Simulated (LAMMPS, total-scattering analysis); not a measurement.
## Mg20Si80: melt, cool and scatter

Aim: a model of Mg20Si80 on cooling, with the X-ray and neutron patterns it would give.

Method: classical molecular dynamics (LAMMPS) with the MEAM Al-Si-Mg-Cu-Fe potential (Jelinek et al., Phys. Rev. B 85, 245102 (2012)). Composition: Mg 20.0, Si 80.0 atom %; 400 atoms.

## The run

The step of 2 fs has to resolve the fastest vibration, that of the lightest atoms and stiffest bonds. The random start is relaxed with capped moves and melted at fixed volume, so that it is forgotten as far as a few ps allow.

in.lmp:

```
# melt and quench of Mg20Si80
units metal
atom_style atomic
boundary p p p
region box block 0 19.8240 0 19.8240 0 19.8240
create_box 2 box
mass 1 24.3050   # Mg
mass 2 28.0850   # Si
create_atoms 1 random 80 6226 NULL overlap 1.94 maxtry 2000
create_atoms 2 random 320 6233 NULL overlap 1.94 maxtry 2000
pair_style meam
pair_coeff * * library.meam AlS SiS MgS CuS FeS AlSiMgCuFe.meam MgS SiS
neigh_modify delay 0 every 1 check yes
thermo_style custom step time temp pe press density
thermo_modify norm yes
timestep 0.002
thermo 100
minimize 1e-4 1e-4 200 2000
reset_timestep 0
velocity all create 2280 6227 mom yes dist gaussian
fix lim all nve/limit 0.05
fix lan all langevin 2280 2280 0.2 6228 zero yes
thermo 500
run 1000 post no
unfix lim
unfix lan
thermo 1333
fix md all nvt temp 2280 2280 0.2
run 4000 post no
unfix md
thermo 410
fix md all npt temp 2280 1870 0.2 iso 0 0 2
run 2050 post no
unfix md
thermo 1250
fix md all npt temp 1870 1870 0.2 iso 0 0 2
run 2500 post no
unfix md
print "== production at 1870 K"
dump d all custom 200 s0.traj id type xu yu zu
dump_modify d sort id format float %.3f
thermo 100
fix md all npt temp 1870 1870 0.2 iso 0 0 2
run 4000 post no
unfix md
undump d
[... 1 more blocks of the same form, at 1300 K ...]
thermo 1000
fix md all npt temp 1300 300 0.2 iso 0 0 2
run 5000 post no
unfix md
thermo 1250
fix md all npt temp 300 300 0.2 iso 0 0 2
run 2500 post no
unfix md
print "== production at 300 K"
dump d all custom 200 s2.traj id type xu yu zu
dump_modify d sort id format float %.3f
thermo 100
fix md all npt temp 300 300 0.2 iso 0 0 2
run 4000 post no
unfix md
undump d
```

```console
$ lmp -in in.lmp -log none -nocite
```

```text
[a thinned log: between the lines shown up to 5 are left out unmarked, longer gaps are marked]
LAMMPS (22 Jul 2025 - Update 4)
Created orthogonal box = (0 0 0) to (19.824 19.824 19.824)
Created 80 atoms
Created 320 atoms
   Step          Time           Temp          PotEng         Press         Density
         0   0              0             -1.4869841      532460.18      2.3300843
        54   0.108          0             -3.5677557      33105.972      2.3300843
Loop time of 0.129964 s on 1 MPI rank(s) for 54 steps with 400 atoms
Minimization stats:
  Stopping criterion = energy tolerance
  Energy initial, next-to-last, final =
      -1.4869841483399  -3.56754543132577  -3.56775566976016
  Force two-norm initial, final = 316.42301 9.5186478
  Iterations, force evaluations = 54 82
       500   1              1940.603      -3.3854221      70689.809      2.3300843
[... 7 lines left out ...]
      5000   10             2323.1365     -3.3696181      79990.778      2.3300843
[... 7 lines left out ...]
      6970   13.94          1929.8078     -3.3383588     -1187.4984      1.9282897
[... 8 lines left out ...]
== production at 1870 K (one thermo line in eight is kept)
[... 6 lines left out ...]
     13500   27             1914.1075     -3.3307787      4131.5598      1.8991553
[... 7 lines left out ...]
     15960   31.92          1377.5142     -3.4553476     -4830.3254      2.0338159
[... 8 lines left out ...]
== production at 1300 K (one thermo line in eight is kept)
[... 6 lines left out ...]
     22900   45.8           1279.4726     -3.4714205     -6368.2792      2.0616505
[... 7 lines left out ...]
     27000   54             495.47975     -3.6492659      1539.9789      2.1964368
[... 6 lines left out ...]
     30400   60.8           309.55383     -3.692654      -3308.1456      2.1982018
Loop time of 3.82765 s on 1 MPI rank(s) for 2500 steps with 400 atoms
== production at 300 K (one thermo line in eight is kept)
   Step          Time           Temp          PotEng         Press         Density
     30400   60.8           309.55383     -3.692654      -3308.1456      2.1982018
     31200   62.4           289.12256     -3.6894377     -795.79535      2.2078687
     32000   64             311.44286     -3.6886652      454.16146      2.2115771
     32800   65.6           296.95462     -3.69241       -2833.3956      2.2032923
     33600   67.2           299.66247     -3.693131       1627.2926      2.2192336
     34400   68.8           312.82412     -3.6895811      2525.6163      2.219843
Loop time of 6.10206 s on 1 MPI rank(s) for 4000 steps with 400 atoms
```

It took 51 s on 1 thread of Intel(R) Xeon(R) 6975P-C (Granite Rapids), on a shared host, peak memory 0.1 GiB.

## Analysis

S(Q) is the Faber–Ziman total, Σ ci cj fi fj (Sij − 1)/⟨f⟩² + 1. Below 4 Å⁻¹ the partials are summed on the cell's own reciprocal vectors (from 0.30 Å⁻¹) and folded with a Gaussian of σ = 0.07 Å⁻¹; above it they are transforms of g(r) out to 10.5 Å, tapered over the last 40 %. X-rays take neutral-atom form factors, neutrons coherent lengths (Mg 5.375, Si 4.15071 fm). G(r) = 4πrρ₀[g(r) − 1] carries the resolution of a Lorch-windowed transform up to 30 Å⁻¹. The patterns are simulated, not measured. The potential was fitted to crystals; liquid densities are rough. Each stop is averaged over 20 or 21 frames.

```
T (K)   state  density (g/cm³)  first clear X-ray maximum (Å⁻¹)  its height (X-ray)  first clear neutron maximum (Å⁻¹)  its height (neutron)  Si–Si (Å)  Si around Si  Mg–Si (Å)      held  D over the elements, rough (10⁻⁹ m²/s)
 1870  liquid            1.931                             2.77                1.45                               2.75                  1.43       2.58          5.37       2.88  pressure                                11 to 11
 1300  liquid            2.097                             2.71                1.53                               2.73                  1.53       2.63          5.50       2.91  pressure                              2.5 to 3.9
  300   rigid            2.212                             2.60                1.50                               2.61                  1.53       2.57          5.31       2.90  pressure                                       -
```

X-ray S(Q):

```tsv
Q (Å⁻¹)	1870 K	1300 K	300 K
0.8	0.18	0.10	0.07
1.1	0.18	0.14	0.12
1.4	0.19	0.15	0.12
1.7	0.34	0.26	0.22
2.0	0.69	0.60	0.57
2.3	1.13	1.11	1.01
2.6	1.39	1.49	1.50
2.9	1.39	1.46	1.46
3.2	1.18	1.20	1.38
3.5	0.96	0.90	0.95
3.8	0.77	0.73	0.59
4.1	0.76	0.72	0.65
4.4	0.88	0.86	0.81
4.7	1.04	1.06	1.07
5.0	1.15	1.20	1.23
5.3	1.14	1.18	1.23
5.6	1.07	1.05	1.11
5.9	0.98	0.95	0.93
6.2	0.92	0.90	0.85
6.5	0.91	0.90	0.88
6.8	0.95	0.95	0.95
7.1	1.01	1.02	1.03
7.4	1.05	1.06	1.07
7.7	1.05	1.06	1.08
8.0	1.04	1.03	1.04
8.3	1.00	0.99	0.99
8.6	0.97	0.97	0.96
8.9	0.97	0.96	0.96
```

At 300 K the maxima of S(Q), Q in Å⁻¹ (height), are X-ray: 2.60 (1.50), 3.01 (1.53), 5.14 (1.25), 7.63 (1.08); neutron: 2.61 (1.53), 3.00 (1.54), 5.05 (1.24), 7.37 (1.07). Its shells:

| pair | first peak (Å) | g there | first minimum (Å) | g there | neighbours | X-ray weight (f = Z) | neutron weight |
| --- | --- | --- | --- | --- | --- | --- | --- |
| Si–Si | 2.57 | 3.5 | 3.18 | 0.56 | 5.3 | 0.68 | 0.57 |
| Mg–Si | 2.90 | 4.2 | 3.40 | 0.47 | 7.2 Si per Mg, 1.8 Mg per Si | 0.29 | 0.37 |

Bonded neighbours (only these pairs count: cutoffs Mg–Si 3.4 Å, Si–Si 3.18 Å): Mg: 4 2.8 %, 5 8.2 %, 6 19 %, 7 28 %, 8 24 %, 9 13 %, 10 4.1 %; Si: 4 0.5 %, 5 8.1 %, 6 22 %, 7 33 %, 8 25 %, 9 8.2 %, 10 2.2 %. For Mg–Si and Si–Si g doesn't fall to zero at the cutoff, so those shares hang on where it is put.

The tapered transform alone would put 1.54 at the X-ray maximum of 3.01 Å⁻¹, where the reciprocal vectors give 1.53; the two routes agree.

**Reading.** From 1870 to 300 K the sample goes from a liquid to rigid on the time of the run, and the density goes from 1.931 to 2.212 g/cm³. The first Si–Si shell holds 5.3 Si at 2.57 Å, with no empty gap behind it. The first Mg–Si shell holds 7.2 Si at 2.90 Å, with no empty gap behind it. In Bhatia–Thornton form S_CC/(c₁c₂) peaks at 1.60 Å⁻¹ with 1.87, the mark of chemical order: unlike neighbours are preferred. 7.1 neighbours are too few for dense packing (12 or so) and too many for a covalent network: with the low main peak of S(Q) (height 1.53) this points to surviving directional bonding, though the count itself follows the cutoff. The quench is many orders of magnitude faster than melt spinning, so the glass is little relaxed, and a real sample of this composition would mostly crystallise.

[Logs are printed without paths, hosts, clocks, repeated set-up lines and the standing remarks that a program may print on its own settings, such as how far it seeks lower states.]
